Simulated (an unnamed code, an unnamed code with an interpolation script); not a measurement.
# Ge3N4 (Fd-3m): what limits a Wannier interpolation of GW, part 2 of 2

How do the Wannier model and the GW settings move the interpolated bands of Ge3N4 (Fd-3m)?

unnamed code; maximally localised Wannier functions, LDA, plane waves, PAW; PAW set soft_1. Known limits of the many-body steps: not at the basis limit; no spin-orbit coupling; coarse k mesh.

So far. Step 3 (Wannier model on 4×4×4): Near the gap the model misses directly solved bands by 2.6 meV r.m.s. and by 26 meV at most in the window tested. This tests the starting bands, not the corrections carried with them. Step 5 (G0W0: 4×4×4 mesh, 598 empty bands, screening to 150 eV …): The G0W0 gap on the mesh is 2.960 eV.

## Step 6: G0W0: 2×2×2 mesh, 598 empty bands, screening to 150 eV, PAW set soft_1 files

Level of this step: G0W0 on LDA, plane waves, PAW; PAW set soft_1 (unnamed code).

input.yaml reads:

```yaml
crystal:
  lattice:
    - [0.0, 4.15455, 4.15455]
    - [4.15455, 0.0, 4.15455]
    - [4.15455, 4.15455, 0.0]
  atoms:
    - { symbol: Ge, position: [0.625, 0.625, 0.625] }
    - { symbol: Ge, position: [0.125, 0.625, 0.625] }
    - { symbol: Ge, position: [0.625, 0.625, 0.125] }
    - { symbol: Ge, position: [0.625, 0.125, 0.625] }
    - { symbol: Ge, position: [0.0, 0.0, 0.0] }
    - { symbol: Ge, position: [0.25, 0.25, 0.25] }
    - { symbol: "N", position: [0.3832, 0.3832, 0.3832] }
    - { symbol: "N", position: [0.3996, 0.8668, 0.8668] }
    - { symbol: "N", position: [0.3832, 0.3832, 0.8504] }
    - { symbol: "N", position: [0.8668, 0.3996, 0.8668] }
    - { symbol: "N", position: [0.8504, 0.3832, 0.3832] }
    - { symbol: "N", position: [0.8668, 0.8668, 0.8668] }
    - { symbol: "N", position: [0.3832, 0.8504, 0.3832] }
    - { symbol: "N", position: [0.8668, 0.8668, 0.3996] }
kpoints:
  mp_grid: { grid: [2, 2, 2] }
hamiltonian:
  xc: lda
  pseudopotentials: { kind: paw, paw: { folder: soft_1 }, xc_functional: pbe }
scf:
  occupations: { method: fixed }
gw:
  n_empty_bands: 598
  ecut_chi: 150.0
  qp_bands: [v24, c5]
  screening: { model: contour_deformation }
```

On the command line:

```bash
dft run input.yaml --threads 3 --pin off --max-ram 92160MiB --backend cuda --events-out ev --progress --plain --runs-dir out --devices 1 --max-vram 13GiB
```

Numbers of over 12 decimals in the logs are rounded to 6 here.

Log:

```text
GPUs: using 1 of 1 available (devices: 1).
[...]
GPU FFT provider: cuFFT
GPU libraries: cuBLAS 13.8.2, cuFFT 12.4.0, cuSOLVER 12.3.4
Crystal: 14 atoms, lattice volume = 143.417 Å³
Basis set: ecut = 420 eV, 2741 PW (Γ)
Bands: 76, of which v1, the nominal top of the filled ones, is band 62 counted from 1 (61 counted from 0)
Symmetry: 48 space group operations
[...]
k-points: 3 of 8
[...]
0    46      7.1717   -21.3768     3.7441   -17.2051  0.7421     6.7418     6.7441  root
[...]
2    64     15.8273   -12.5418    -4.9809   -18.4730  0.7739    16.7878    16.7776  root
     2    65     16.5604   -12.4668    -4.9272   -18.3720  0.7778    17.5543    17.5385  root
     2    66     16.5604   -12.4668    -4.9272   -18.3720  0.7778    17.5543    17.5385  root
     2    67     16.9627   -11.8090    -5.5211   -18.3118  0.7735    17.9618    17.9445  root
[key lines of the parts left out:]
SCF converged after 9 iterations
Free energy (F): -28285.956727 eV
Fermi energy:    11.258870 eV
```

Elapsed: 13 s, on 1 × NVIDIA H100 80GB HBM3 (shared by 6 runs) with 3 threads of AMD EPYC 7R13 (Zen 3), shared host; peak memory 1.4 GiB; 20 s of CPU time.

The G0W0 gap on the mesh is 2.833 eV.

## Step 7: G0W0: 4×4×4 mesh, 278 empty bands, screening to 90 eV, PAW set soft_1 files

Edit input.yaml of step 6 so:

```diff
@@ -21,3 +21,3 @@
 kpoints:
-  mp_grid: { grid: [2, 2, 2] }
+  mp_grid: { grid: [4, 4, 4] }
 hamiltonian:
@@ -28,4 +28,4 @@
 gw:
-  n_empty_bands: 598
-  ecut_chi: 150.0
+  n_empty_bands: 278
+  ecut_chi: 90
   qp_bands: [v24, c5]
```

Log:

```text
GPUs: using 1 of 1 available (devices: 1).
[...]
GPU FFT provider: cuFFT
GPU libraries: cuBLAS 13.8.2, cuFFT 12.4.0, cuSOLVER 12.3.4
Crystal: 14 atoms, lattice volume = 143.417 Å³
Basis set: ecut = 420 eV, 2741 PW (Γ)
Bands: 76, of which v1, the nominal top of the filled ones, is band 62 counted from 1 (61 counted from 0)
Symmetry: 48 space group operations
[...]
k-points: 8 of 64
[...]
0    46      7.1344   -21.2203     3.7980   -17.2171  0.7499     6.9286     6.9291  root
[...]
7    64     16.1405   -12.8982    -4.6982   -19.0466  0.7779    17.6219    17.5907  root
     7    65     16.6673   -13.1500    -4.6659   -19.2948  0.7863    18.1765    18.1463  root
     7    66     16.6673   -13.1500    -4.6659   -19.2948  0.7863    18.1765    18.1463  root
     7    67     16.7162   -11.9851    -4.8096   -18.1711  0.7804    18.1216    18.0927  root
[key lines of the parts left out:]
SCF converged after 9 iterations
Free energy (F): -28286.781080 eV
Fermi energy:    11.198780 eV
```

The job ended after 26 s (1 × NVIDIA H100 80GB HBM3 (shared by 6 runs) with 3 threads; peak memory 1.4 GiB).

The G0W0 gap on the mesh is 2.883 eV.

## Step 8: G0W0: 4×4×4 mesh, 598 empty bands, screening to 150 eV, plasmon pole, PAW set soft_1 files

Edit input.yaml of step 7 so:

```diff
@@ -28,5 +28,5 @@
 gw:
-  n_empty_bands: 278
-  ecut_chi: 90
+  n_empty_bands: 598
+  ecut_chi: 150.0
   qp_bands: [v24, c5]
-  screening: { model: contour_deformation }
+  screening: { model: godby_needs }
```

Log:

```text
GPUs: using 1 of 1 available (devices: 1).
[...]
GPU FFT provider: cuFFT
GPU libraries: cuBLAS 13.8.2, cuFFT 12.4.0, cuSOLVER 12.3.4
Crystal: 14 atoms, lattice volume = 143.417 Å³
Basis set: ecut = 420 eV, 2741 PW (Γ)
Bands: 76, of which v1, the nominal top of the filled ones, is band 62 counted from 1 (61 counted from 0)
Symmetry: 48 space group operations
[...]
k-points: 8 of 64
[...]
0    47      7.1344   -21.2203     3.5060   -17.2171  0.7914     6.6327     6.6371  root
[...]
7    64     16.1405   -12.8982    -4.9383   -19.0466  0.8018    17.3567    17.3506  root
     7    65     16.6673   -13.1500    -4.9179   -19.2948  0.8072    17.8993    17.8942  root
     7    66     16.6673   -13.1500    -4.9179   -19.2948  0.8072    17.8993    17.8942  root
     7    67     16.7162   -11.9851    -5.0314   -18.1711  0.8057    17.8762    17.8708  root
[key lines of the parts left out:]
SCF converged after 9 iterations
Free energy (F): -28286.781080 eV
Fermi energy:    11.198780 eV
```

Run time: 2.3 min. Hardware: 1 × NVIDIA H100 80GB HBM3 (shared by 6 runs) with 3 threads; peak memory 4.2 GiB; 5.4 min of CPU time.

The G0W0 gap on the mesh is 2.936 eV.

## Step 9: Interpolated results

Times are wall times on 1 × NVIDIA H100 80GB HBM3 (shared by 6 runs) with 3 threads of AMD EPYC 7R13 (Zen 3), shared host, good to a factor of about two.

| GW mesh | empty bands | cutoff (eV) | frequency | gap on mesh (eV) | gap over zone (eV) | direct gap (eV) | valence width (eV) | GW time |
| --- | --- | --- | --- | --- | --- | --- | --- | --- |
| 4×4×4 | 598 | 150 | contour deformation | 2.960 | 2.955 | 2.992 | 10.851 | 86 s |
| 2×2×2 | 598 | 150 | contour deformation | 2.833 | 2.864 | 2.891 | 10.850 | 13 s |
| 4×4×4 | 278 | 90 | contour deformation | 2.883 | 2.875 | 2.923 | 10.948 | 26 s |
| 4×4×4 | 598 | 150 | plasmon pole | 2.936 | 2.930 | 2.972 | 11.041 | 2.3 min |

## Step 10: What came out

```
4×4×4 mesh, 598 empty bands, screening to 150 eV, PAW set soft_1 files               : 2.96 eV
2×2×2 mesh, 598 empty bands, screening to 150 eV, PAW set soft_1 files               : 2.86 eV
4×4×4 mesh, 278 empty bands, screening to 90 eV, PAW set soft_1 files                : 2.88 eV
4×4×4 mesh, 598 empty bands, screening to 150 eV, plasmon pole, PAW set soft_1 files : 2.93 eV
```

The largest change, −0.09 eV in the gap over the zone, comes with 2×2×2 mesh, 598 empty bands, screening to 150 eV, PAW set soft_1 files. The first run is a reference, not a converged one, and where a row moves several settings no single cause can be named. Rows on another GW mesh add that mesh's corrections to the bands of the one model. Coarser Wannier mesh (4×4×4): the miss near the gap goes from under 1 (the model on 8×8×8) to 3 meV and the total spread from 82.9 to 78.1 Å². With 2×2×2 mesh, 598 empty bands, screening to 150 eV, PAW set soft_1 files the gap over the zone moves by −0.09 eV and that on the mesh by −0.13 eV. With 4×4×4 mesh, 278 empty bands, screening to 90 eV, PAW set soft_1 files the gap over the zone moves by −0.08 eV and that on the mesh by −0.08 eV. With 4×4×4 mesh, 598 empty bands, screening to 150 eV, plasmon pole, PAW set soft_1 files the gap over the zone moves by −0.02 eV and that on the mesh by −0.02 eV. Gaps over the zone and on the mesh differ where an edge lies off the mesh, or where a GW run starts from another density: the starting gap over the zone is 1.891 eV, on the GW meshes it is 1.896 eV and 1.856 eV. The many-body steps are scalar-relativistic: spin-orbit coupling is not in them.

[Paths, hosts, dates, memory and timing lines, banners, echoed tables and standing remarks are left out of the program output.]

[Logs are printed without paths, hosts, clocks, repeated set-up lines and the standing remarks that a program may print on its own settings, such as how far it seeks lower states.]

[Runs of the session that timed out or met a known fault of the program may be left out.]

[Hosts, paths, dates, database ids (printed as entryN), source tags and the programs' standing remarks are cut or masked in the printed files.]
